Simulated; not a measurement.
## G0W0 on several functionals: YVO4 (I4_1/amd)

One-shot GW is not self-consistent; how far does the start matter for YVO4 (I4_1/amd)?

Method: G0W0 on several functionals, plane waves, PAW.

Most raw output is cut from this account.

In doubt: masses and optical values from hybrid runs of this build are listed as unsure (step 4), which bears on the screening that GW takes from such a start.

## (1) Starting point

The structure is tetragonal, space group I4_1/amd (No. 141). The conventional cell has a = 7.118 Å, b = 7.118 Å, c = 6.289 Å, α = 90.00°, β = 90.00°, γ = 90.00°. Nearest to Y lie 8 O at 2.30 to 2.43 Å. Nearest to V lie 4 O at 1.71 Å. Nearest to O lie 1 V at 1.71 Å and 2 Y at 2.30 to 2.43 Å. Farther neighbours and most contacts between anions are not listed.

As a file:

```cif
data_structure
_symmetry_space_group_name_H-M 'I4_1/amd:1'
_symmetry_Int_Tables_number 141
_cell_length_a 7.1183
_cell_length_b 7.1183
_cell_length_c 6.2893
_cell_angle_alpha 90.000
_cell_angle_beta 90.000
_cell_angle_gamma 90.000
_cell_volume 318.68
loop_
_atom_site_label
_atom_site_type_symbol
_atom_site_symmetry_multiplicity
_atom_site_Wyckoff_symbol
_atom_site_fract_x
_atom_site_fract_y
_atom_site_fract_z
_atom_site_occupancy
Y1 Y 4 a 0.00000 0.50000 0.25000 1
V1 V 4 b 0.00000 0.00000 0.50000 1
O1 O 16 h 0.00000 0.18420 0.32580 1
```

The cell and positions come from the Crystallography Open Database and are kept as given unless a step says otherwise. The default PAW set here is soft_2. Its files were made with PBE.

## (2) G0W0 on LDA

Now the one-shot GW correction: screening in the RPA, then the self-energy of the levels asked for.

This step: G0W0 on LDA, plane waves, PAW.

The input, input.yaml:

```yaml
crystal:
  lattice:
    - [-3.55915, 3.55915, 3.14465]
    - [3.55915, -3.55915, 3.14465]
    - [3.55915, 3.55915, -3.14465]
  atoms:
    - { symbol: "Y", position: [0.75, 0.25, 0.5] }
    - { symbol: "Y", position: [0.0, 0.0, 0.0] }
    - { symbol: V, position: [0.5, 0.5, 0.0] }
    - { symbol: V, position: [0.25, 0.75, 0.5] }
    - { symbol: O, position: [0.51, 0.3258, 0.1842] }
    - { symbol: O, position: [0.0758, 0.3916, 0.3158] }
    - { symbol: O, position: [0.1416, 0.3258, 0.8158] }
    - { symbol: O, position: [0.0758, 0.76, 0.6842] }
    - { symbol: O, position: [0.24, 0.9242, 0.3158] }
    - { symbol: O, position: [0.6742, 0.49, 0.8158] }
    - { symbol: O, position: [0.6084, 0.9242, 0.6842] }
    - { symbol: O, position: [0.6742, 0.8584, 0.1842] }
kpoints:
  mp_grid: { grid: [4, 4, 4] }
hamiltonian:
  xc: lda
scf:
  occupations: { method: fixed }
gw:
  n_empty_bands: 340
  ecut_chi: 96
  qp_bands: [v4, c4]
  qp_kpoints: band_edges
  screening: { model: contour_deformation }
```

Launch:

```
dft run input.yaml --threads 3 --pin off --max-ram 92160MiB --backend cuda --events-out ev --progress --plain --runs-dir out --devices 1 --max-vram 13GiB
```

Elapsed: 58 s, on 1 × NVIDIA H100 80GB HBM3 (shared by 6 runs) with 3 threads of AMD EPYC 7R13 (Zen 3), shared host; peak memory 1.7 GiB.

This step gave:

```
bands summed                                 : 388
RPA ε∞ on this mesh (eigenvalues)            : 3.894, 3.894, 4.759
plane waves in the screening matrix          : 349
q-points in the mesh                         : 64
G0W0 gap on the mesh                         : 5.139 eV
k of the valence top                         : 0, 0, 0
k of the conduction bottom                   : 0, 0, 0
starting gap on the mesh                     : 2.852 eV
Z at the valence top                         : 0.7354
Z at the conduction bottom                   : 0.7549
least direct G0W0 gap on the computed points : 5.139 eV
```

The gap on the mesh goes from 2.85 eV to 5.14 eV, a correction of +2.29 eV. Between the two edge states, bare exchange in place of the xc potential would open the gap by 12.56 eV, and correlation takes back 10.27 eV.

## (3) G0W0 on r2SCAN

One-shot GW remembers its start. Another functional's orbitals and levels show by how much.

This step: G0W0 on r2SCAN, plane waves, PAW.

input.yaml, as its differences from that of step 2:

```diff
@@ -21,3 +21,3 @@
 hamiltonian:
-  xc: lda
+  xc: r2scan
 scf:
```

The job ended after 49 s (1 × NVIDIA H100 80GB HBM3 (shared by 6 runs) with 3 threads; peak memory 2 GiB).

Numbers from this step:

- bands summed: 388
- RPA ε∞ on this mesh (eigenvalues): 3.498, 3.498, 4.222
- plane waves in the screening matrix: 349
- q-points in the mesh: 64
- G0W0 gap on the mesh: 5.158 eV
- k of the valence top: 0, 0, 0
- k of the conduction bottom: 0, 0, 0
- starting gap on the mesh: 3.321 eV
- Z at the valence top: 0.7498
- Z at the conduction bottom: 0.7627
- least direct G0W0 gap on the computed points: 5.158 eV

Against the run with 4×4×4 mesh, 340 empty bands, screening to 96 eV on LDA, the gap moves by +0.019 eV, while the start moved by +0.47 eV.

## (4) G0W0 on HSE06

This step: G0W0 on HSE06, plane waves, PAW.

input.yaml, as its differences from that of step 3:

```diff
@@ -21,3 +21,3 @@
 hamiltonian:
-  xc: r2scan
+  xc: hse06
 scf:
```

Elapsed: 1.9 min, on 1 × NVIDIA H100 80GB HBM3 (shared by 6 runs) with 3 threads; peak memory 2.6 GiB; 2.6 min of CPU time.

This step gave:

* bands summed: 388
* RPA ε∞ on this mesh (eigenvalues): 3.140, 3.140, 3.723
* plane waves in the screening matrix: 349
* G0W0 gap on the mesh: 5.454 eV
* k of the valence top: 0, 0, 0
* k of the conduction bottom: 0, 0, 0
* starting gap on the mesh: 4.470 eV
* least direct G0W0 gap on the computed points: 5.454 eV

Against the run with 4×4×4 mesh, 340 empty bands, screening to 96 eV on r2SCAN, the gap moves by +0.30 eV, while the start moved by +1.15 eV.

## (5) Side by side

All on the 4×4×4 mesh with 340 empty bands and screening to 96 eV. Times are wall times on 1 × NVIDIA H100 80GB HBM3 (shared by 6 runs) with 3 threads of AMD EPYC 7R13 (Zen 3), shared host, good to a factor of about two.

```
 start  starting gap (eV)  shift (eV)  G0W0 gap (eV)  RPA ε∞ (harmonic mean)  Z (valence, conduction)     time
   LDA               2.85       +2.29           5.14                    4.15               0.74, 0.75     58 s
r2SCAN               3.32       +1.84           5.16                    3.71               0.75, 0.76     49 s
 HSE06               4.47       +0.98           5.45                    3.31               0.78, 0.79  1.9 min
```

How the two edges are built up, in eV (the quasiparticle level is the starting level plus Σx plus Σc less Vxc):

```
   run               edge  start      Σx     Σc     Vxc     Z     QP
   LDA        valence top   5.93  -25.50   4.52  -20.61  0.74   5.56
   LDA  conduction bottom   8.78  -14.63  -5.75  -22.30  0.75  10.70
r2SCAN        valence top   5.90  -25.62   4.44  -20.96  0.75   5.68
r2SCAN  conduction bottom   9.23  -14.73  -5.66  -22.01  0.76  10.84
 HSE06        valence top   5.22  -25.65   4.17  -21.62  0.78   5.36
 HSE06  conduction bottom   9.69  -14.13  -5.31  -20.57  0.79  10.82
```

For a hybrid start, Vxc holds its share of exact exchange.

## (6) Results

| Property | Result |
| --- | --- |
| G0W0@LDA | 5.14 eV (start 2.85 eV) |
| G0W0@r2SCAN | 5.16 eV (start 3.32 eV) |
| G0W0@HSE06 | 5.45 eV (start 4.47 eV) |
| known limits | not at the basis limit; no spin polarisation; d states lean on the start; no spin-orbit coupling |

**Reading.** The starting gaps span 1.62 eV and the G0W0 gaps 0.32 eV. Between LDA and HSE06, 0.32 eV of the 1.62 eV survives, 19 %. HSE06 screens less than LDA (ε∞ 3.31 against 4.15). Of the 0.32 eV by which its G0W0 gap is higher, the correlation part gives +0.79 eV, and exchange with the one-particle terms, which follow the orbitals, −0.47 eV. The smallest correction, +0.98 eV, is on HSE06, the start nearest to reproducing itself. Bands and cutoff are finite, so the gap is not at the basis limit. The miss can reach some tenths of an eV and take either sign; the mesh is an error of its own. The runs have no spin polarisation. For a closed low-spin shell that is the natural state; where a d or f shell is open it is a constraint, and the gap is then not the crystal's own. With d states at the gap, one-shot GW leans hard on its start. The many-body steps are scalar-relativistic: spin-orbit coupling is not in them.

[Paths, hosts, dates, memory and timing lines, banners, echoed tables and standing remarks are left out of the program output.]

[Logs are printed without paths, hosts, clocks, repeated set-up lines and the standing remarks that a program may print on its own settings, such as how far it seeks lower states.]

[Runs of the session that timed out or met a known fault of the program may be left out.]

[Cells called generated may have been cut or substituted from an entry of the Crystallography Open Database or the Materials Project.]

[Hosts, paths, dates, database ids (printed as entryN), source tags and the programs' standing remarks are cut or masked in the printed files.]
